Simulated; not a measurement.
# Ge_Si (0) in a 126-atom cell of Si3N4 (P6_3/m), part 2 of 2

One charge state (0) of a substitutional impurity in Si3N4 (P6_3/m), run in a cell of 126 host atoms with 1 Si taken out and 1 Ge put in.

Plane-wave PAW DFT, PBEsol; relaxation and single points of a defect supercell.

So far: The structure; Geometry, PBEsol.

## 3. Single point on the relaxed structure

Level of this step: plane-wave PAW DFT, PBEsol; single point of a neutral defect supercell on the structure relaxed with PBEsol; PAW set soft_1.

Defect states can disperse in a cell of this size, so the energy is taken again at a 2×2×2 shifted mesh, on the relaxed structure. This run also reports how far each state near the gap is spread.

The sampling is now a 2×2×2 shifted mesh.

File q0.point/input.yaml:

```yaml
crystal:
  checkpoint: "../q0.relax.run"
  host: checkpoint
basis:
  ecutwfc: 420
  xc_grid: 2
hamiltonian:
  xc: pbesol
  pseudopotentials: { kind: paw, paw: { folder: soft_1 }, xc_functional: pbe }
kpoints:
  mp_grid: { grid: [2, 2, 2], shift: [0.5, 0.5, 0.5] }
scf:
  occupations: { method: fermi_dirac, width: 0.01 }
  max_iter: 80
output:
  forces: true
  eigenvalues: true
  charged_corrections:
    epsilon: [4.29, 4.29, 4.37]
    static_epsilon: [8.29, 8.29, 8.25]
    defect_position: [0.352834, 0.473222, 0.583333]
  eigenstates: { localisation: true }
  populations: true
  band_densities: [{ bands: [v1, v1] }, { bands: [c1, c1] }]
  write_density: true
  write_potential: true
  volumetric_format: npy
  elf: true
checkpoint:
  read: "../q0.relax.run"
  write: "../q0.point.run"
  compress: false
  write_wavefunctions: false
  write_every: 100000
```

Launch:

```bash
$ dft run input.yaml --threads 8 --pin off --max-ram 22609MiB --backend cpu --events-out ev --progress --plain --runs-dir out
```

Numbers of over 12 decimals in the logs are rounded to 6 here.

The log of the run:

```text
[...]
crystal.checkpoint: the structure is that of <dir>, a `relax` run, at its step 5: its result, under pbesol at a charge of 0 e; 126 atoms read, 0 with a starting moment; crystal.structure_sha256 for this input is
[...]
Crystal: 126 atoms, lattice volume = 1318.628 Å³
Basis set: ecut = 420 eV, 25805 PW (Γ), exchange–correlation on 180×180×120 points (8 copies of the dense FFT grid, shifted against one another)
Bands: 419, of which v1, the nominal top of the filled ones, is band 293 counted from 1 (292 counted from 0)
Symmetry: 1 space group operations
[...]
k-points: 4 of 8 (time reversal used)
[...]
iter 1 solved again at ethr=3.48e-8 eV; its pass at ethr=3.10e-3 eV (dr2=2.04e-4 eV) is discarded
[...]
SCF iter   4: F=-64593.826795 eV  HF=-64593.826795 eV  |F-HF|=2.14e-8  |Δ(HF+E_count)|=   5.23e-8  Δρ=1.02e-6  dr2=2.27e-8  ethr=1.71e-11  ⟨swp⟩=13.8  Hψ=10979  notcnv=0
SCF 1 converged in 4 iterations: F = -64593.826795 eV  dr2 = 2.27e-8
[...]
SCF converged after 4 iterations
Free energy (F): -64593.826795 eV
[...]
Internal energy: -64593.826795 eV  (E = F + TS)
E sigma→0 (E₀):  -64593.826795 eV
Fermi energy:    10.341494 eV
[...]
--- Forces (eV/Å), atoms counted from 1 ---
  atom   1  Si     0.00043140     0.00031902     0.00057793
  atom   2  Si     0.00293139    -0.00052425    -0.00604848
  [... 41 atoms left out ...]
  atom  44  Ge     0.01679924     0.00980680    -0.00218867
  [... 7 atoms left out ...]
  atom  52  Si    -0.00001833     0.00038980    -0.00022014
  [... 3 atoms left out ...]
  atom  56  Si    -0.00322682    -0.00129297    -0.00105053
  [... 5 atoms left out ...]
  atom  62  N      0.00110779    -0.00229637    -0.00087251
  [... 4 atoms left out ...]
  atom  67  N      0.00277264     0.00008515    -0.00001219
  [... 3 atoms left out ...]
  atom  71  N     -0.00110015     0.00139914     0.00054176
  [... 11 atoms left out ...]
  atom  83  N     -0.00726475    -0.00431065     0.00020565
  [... 2 atoms left out ...]
  atom  86  Si     0.00282817    -0.00003702     0.00654291
  [... 26 atoms left out ...]
  atom 113  N     -0.00066833     0.00163899     0.00068234
  [... 13 atoms left out ...]
  max |Σ_I F_I| component: 1.69e-5 eV/Å
--- Band table (eV) ---
[...]
[... further k-points left out ...]
--- Löwdin populations: 126 sites ---
  site symbol       q [e]
     0     Si      2.6437
     1     Si      2.6456
  [... 41 atoms left out ...]
    43     Ge     12.8275
  [... 7 atoms left out ...]
    51     Si      2.6448
  [... 3 atoms left out ...]
    55     Si      2.6452
  [... 5 atoms left out ...]
    61      N      5.8731
  [... 4 atoms left out ...]
    66      N      5.8699
  [... 3 atoms left out ...]
    70      N      5.8632
  [... 11 atoms left out ...]
    82      N      5.9007
  [... 2 atoms left out ...]
    85     Si      2.6456
  [... 26 atoms left out ...]
   112      N      5.8632
  [... 13 atoms left out ...]
  spilling = 0.013794 (of n_electrons = 586.000000)
--- Band densities, each state counted as filled ---
  window                                       electrons  max residual (eV)  cut levels
  bands: [v1, v1]                               2.000000             1.7e-9           0
  bands: [c1, c1]                               2.000000             9.6e-5           0
```

It took 2 min on 8 threads of Arm Neoverse V2, shared host; peak memory 9.2 GiB.

Reading the cycles: dr2 is the Hartree energy of the density residual (eV), the measure of convergence; HF is the Harris–Foulkes estimate of the energy, which meets the free energy F at convergence.

Under PBEsol at a 2×2×2 shifted mesh the largest force component on this structure is 0.02 eV/Å.

From eigenstates.tsv, first k-point; energies on the run's zero. The participation number counts the atoms that a state is spread over, of 126; bands count from 0.

| spin | band | energy (eV) | occupation | participation | largest share on | share |
| --- | --- | --- | --- | --- | --- | --- |
| both | 287 | 7.665 | 2.00 | 58.9 | N62 | 0.04 |
| both | 288 | 7.676 | 2.00 | 61.0 | N30 | 0.03 |
| both | 289 | 7.824 | 2.00 | 29.4 | N61 | 0.07 |
| both | 290 | 7.828 | 2.00 | 27.1 | N62 | 0.08 |
| both | 291 | 7.893 | 2.00 | 80.1 | N67 | 0.02 |
| both | 292 | 7.948 | 2.00 | 56.5 | N62 | 0.04 |
| both | 293 | 12.643 | 0.00 | 54.3 | Ge44 | 0.08 |
| both | 294 | 12.734 | 0.00 | 110.2 | Si98 | 0.02 |
| both | 295 | 12.758 | 0.00 | 112.0 | Si2 | 0.02 |
| both | 296 | 12.921 | 0.00 | 72.3 | Ge44 | 0.06 |
| both | 297 | 13.033 | 0.00 | 93.8 | Si9 | 0.02 |

Under PBEsol at the first k-point of a 2×2×2 shifted mesh, the highest filled state is spread over 56 of 126 atoms, and the lowest empty one, 4.69 eV above it, is spread over 54 of 126 atoms.

Valence electrons by atom (Löwdin), nearest atoms first, with the excess over far atoms of the same element, which can also hold differences between inequivalent host sites (the log counts sites from 0):

| atom | distance from the centre (Å) | electrons | excess |
| --- | --- | --- | --- |
| Ge44 | 0.02 | 12.827 | - |
| N67 | 1.81 | 5.870 | -0.035 |
| N62 | 1.82 | 5.873 | -0.032 |
| N113 | 1.83 | 5.863 | -0.042 |
| N71 | 1.83 | 5.863 | -0.042 |
| Si86 | 2.93 | 2.646 | 0.002 |
| Si2 | 2.93 | 2.646 | 0.002 |
| Si56 | 3.04 | 2.645 | 0.001 |

Smooth density of the highest filled band in the ab plane at fractional z = 0.583, through the centre, with atoms of Si and Ge and N within 0.45 Å of it.

Ten steps, logarithmic in the rise over the least value, from '0' (0.00 × 1e-2 Å⁻³) to '9' (2.08 × 1e-2 Å⁻³), each cell a mean:
```
0000000001122110000111367631101110000
0000000000011100112221122122101100111
1110000012210000001111110012100023442
1111110356511000111102331001000368863
0122103698653101113436752000001389731
1111024579852000147979741000015897310
4421111466420001368845311111135764212
9631101222100001344300012220012210137
7411111100000000010000122210000111257
1122011100110000000000011110112221123
0121000134431000000001210000001111111
0010003688631221100246521100111111332
0000014897413421002588763101113446763
0010148973102110013568863000147989852
1210367752113431111256420000358956420
3210233210269852101222100001245301012
2210001112479731111110000000011001122
1100112221344222101100110001000000011
0000011111110122000024432011001001220
1001111112321011001478752111210146641
2001124446631000002598521012201479865
1000258888630010026995211111013468974
0001478755201110146763113441111156641
0001344110122210123210148852101232100
```
Columns run along a (13.2 Å), rows up along b (13.2 Å). Atoms in or near the plane, at fractional coordinates: Si at (0.02, 0.81), Ge at (0.35, 0.47), Si at (0.69, 0.14), Si at (0.19, 0.21), Si at (0.53, 0.88), Si at (0.86, 0.55), Si at (0.12, 0.65), Si at (0.46, 0.31), Si at (0.79, 0.98), N at (0.00, 0.67), N at (0.33, 0.33), N at (0.67, 0.00), N at (0.21, 0.45), N at (0.55, 0.12) and more.

Smooth density of the lowest empty band in the ab plane at fractional z = 0.583, through the centre, with atoms of Si and Ge and N within 0.45 Å of it.

Values in units of 1e-2 Å⁻³, 13 rows by 16 columns, each cell a mean:
```
 0.0  0.1  0.3  0.4  0.1  0.0  0.0  0.0  0.0  0.0  0.1  0.1  0.0  0.1  0.0  0.0
 0.3  0.0  0.1  0.1  0.0  0.1  0.0  0.0  0.1  0.1  0.0  0.1  0.1  0.0  0.0  0.1
 0.1  0.0  0.0  0.1  0.1  0.0  0.0  0.0  0.1  0.2  0.1  0.3  0.5  0.3  0.3  0.2
 0.1  0.0  0.0  0.1  0.0  0.0  0.0  0.1  0.4  0.2  0.0  0.3  0.2  0.2  0.1  0.1
 0.2  0.1  0.2  0.1  0.0  0.0  0.1  0.0  0.2  0.2  0.0  0.1  0.1  0.0  0.0  0.1
 0.1  0.2  0.2  0.1  0.1  1.6  2.5  0.3  0.1  0.1  0.1  0.1  0.1  0.0  0.1  0.0
 0.6  2.2  1.4  2.8  1.5 -0.5  2.5  0.7  0.1  0.1  0.0  0.0  0.0  0.0  0.1  0.1
 1.1  2.4  0.7  1.0  1.6  1.5  0.9  0.1  0.1  0.1  0.0  0.0  0.0  0.3  0.1  0.1
 0.1  0.2  0.0  0.0  0.7  3.7  0.5  0.1  0.1  0.0  0.0  0.0  0.0  0.1  0.2  0.1
 0.2  0.1  0.1  0.1  0.4  1.1  1.1  0.2  0.0  0.0  0.0  0.1  0.1  0.3  0.3  0.2
 0.1  0.0  0.0  0.2  0.3  0.4  0.3  0.1  0.1  0.1  0.1  0.1  0.0  0.1  0.1  0.1
 0.0  0.0  0.0  0.6  0.2  0.1  0.3  0.2  0.2  0.1  0.1  0.1  0.0  0.0  0.2  0.1
 0.0  0.0  0.1  0.1  0.1  0.0  0.1  0.0  0.0  0.0  0.1  0.0  0.0  0.1  0.1  0.0
```
Columns run along a (13.2 Å), rows up along b (13.2 Å). Atoms in or near the plane, at fractional coordinates: Si at (0.02, 0.81), Ge at (0.35, 0.47), Si at (0.69, 0.14), Si at (0.19, 0.21), Si at (0.53, 0.88), Si at (0.86, 0.55), Si at (0.12, 0.65), Si at (0.46, 0.31), Si at (0.79, 0.98), N at (0.00, 0.67), N at (0.33, 0.33), N at (0.67, 0.00), N at (0.21, 0.45), N at (0.55, 0.12) and more.

Electrostatic potential energy in the ab plane at fractional z = 0.583, through the centre, with atoms of Si and Ge and N within 0.45 Å of it. With pseudopotentials it is smooth inside the atoms' cores, unlike the true potential.

Ten even steps from '0' (-38 eV) to '9' (14 eV), each cell a mean:
```
9999999999999999999887621362462589999
9999999999999999986433677863236899999
8767899999998999852542689987789999999
3224899997678999732336899999999976686
5526899730169999865544799999988400352
3368998401599999996101799999987213652
4578765668999999995226999999999889876
0154332689999999998889999999999999861
2543633799999999999999999999999987740
8742358999999999999999999999997432477
9877889999998766789999999899873462589
9999999866875444689997678999852335899
9999985102645555899840059999875544699
9999872026644458998510489999998200599
9999997898765578866668999999997225899
9999999999840046332489999999999888999
9999999887510352552689999999999999999
9999986334667752246899999999999999999
8999843533799887789999999866789999999
9998623337999999999876785322689998668
9998755445899999987300543633799961038
9999984003899999985114632347899720279
9999983137999999998789875458865667999
9999998889999999999999850026332379999
```
Columns run along a (13.2 Å; values clipped at the 3rd and 97th percentile), rows up along b (13.2 Å). Atoms in or near the plane, at fractional coordinates: Si at (0.02, 0.81), Ge at (0.35, 0.47), Si at (0.69, 0.14), Si at (0.19, 0.21), Si at (0.53, 0.88), Si at (0.86, 0.55), Si at (0.12, 0.65), Si at (0.46, 0.31), Si at (0.79, 0.98), N at (0.00, 0.67), N at (0.33, 0.33), N at (0.67, 0.00), N at (0.21, 0.45), N at (0.55, 0.12) and more.

## 4. Results

| Property | Result |
| --- | --- |
| charge | 0 |
| total moment | none, the run has no spin polarisation |
| energy gained in the first finished relaxation of this state as set up | 5.49 eV, from the randomly displaced start |
| largest displacement from the ideal sites | 0.09 Å |
| neighbours of Ge44 | N 1.82, N 1.82, N 1.82, N 1.83, Si 2.93, Si 2.93 Å |
| move of Ge44 off its site | 0.02 Å |
| highest filled state at the first k-point | spread over 56 of 126 atoms |
| lowest empty state at the first k-point | 4.69 eV above it, spread over 54 of 126 atoms |

At charge 0 the cell relaxes by 5.49 eV from its start (a figure that depends in part on that start) in its first finished relaxation; after the last one (PBEsol) atoms stand up to 0.09 Å from the ideal sites; at the first k-point the highest filled state is spread over 56 of 126 atoms and the lowest empty one lies 4.69 eV above it. place-levels (PBEsol) holds charge 0 at 0 μB, and puts (+1/0) at 0.00 eV (with band filling) and (0/−1) at 4.42 eV (with band filling) above the valence top, with a gap of 4.19 eV. The energy fell by 5.489 eV from the randomly displaced start; against the sites as typed, N113 ends farthest off, by 0.09 Å, once the mean shift is taken out. Keep in mind: the images are only 8.7 Å apart; PBEsol makes the gap too small and tends to spread out bound carriers.

[Logs are printed without paths, hosts, clocks, repeated set-up lines and the standing remarks that a program may print on its own settings, such as how far it seeks lower states.]

[Hosts, paths, dates, database ids (printed as entryN), source tags and the programs' standing remarks are cut or masked in the printed files.]

[A defect's name tells the site on which it was built; relaxed atoms can leave that site.]

[For some hosts the program warned that the k-mesh of the response run may be too coarse for force constants and the static dielectric constant; such warnings are not shown here.]
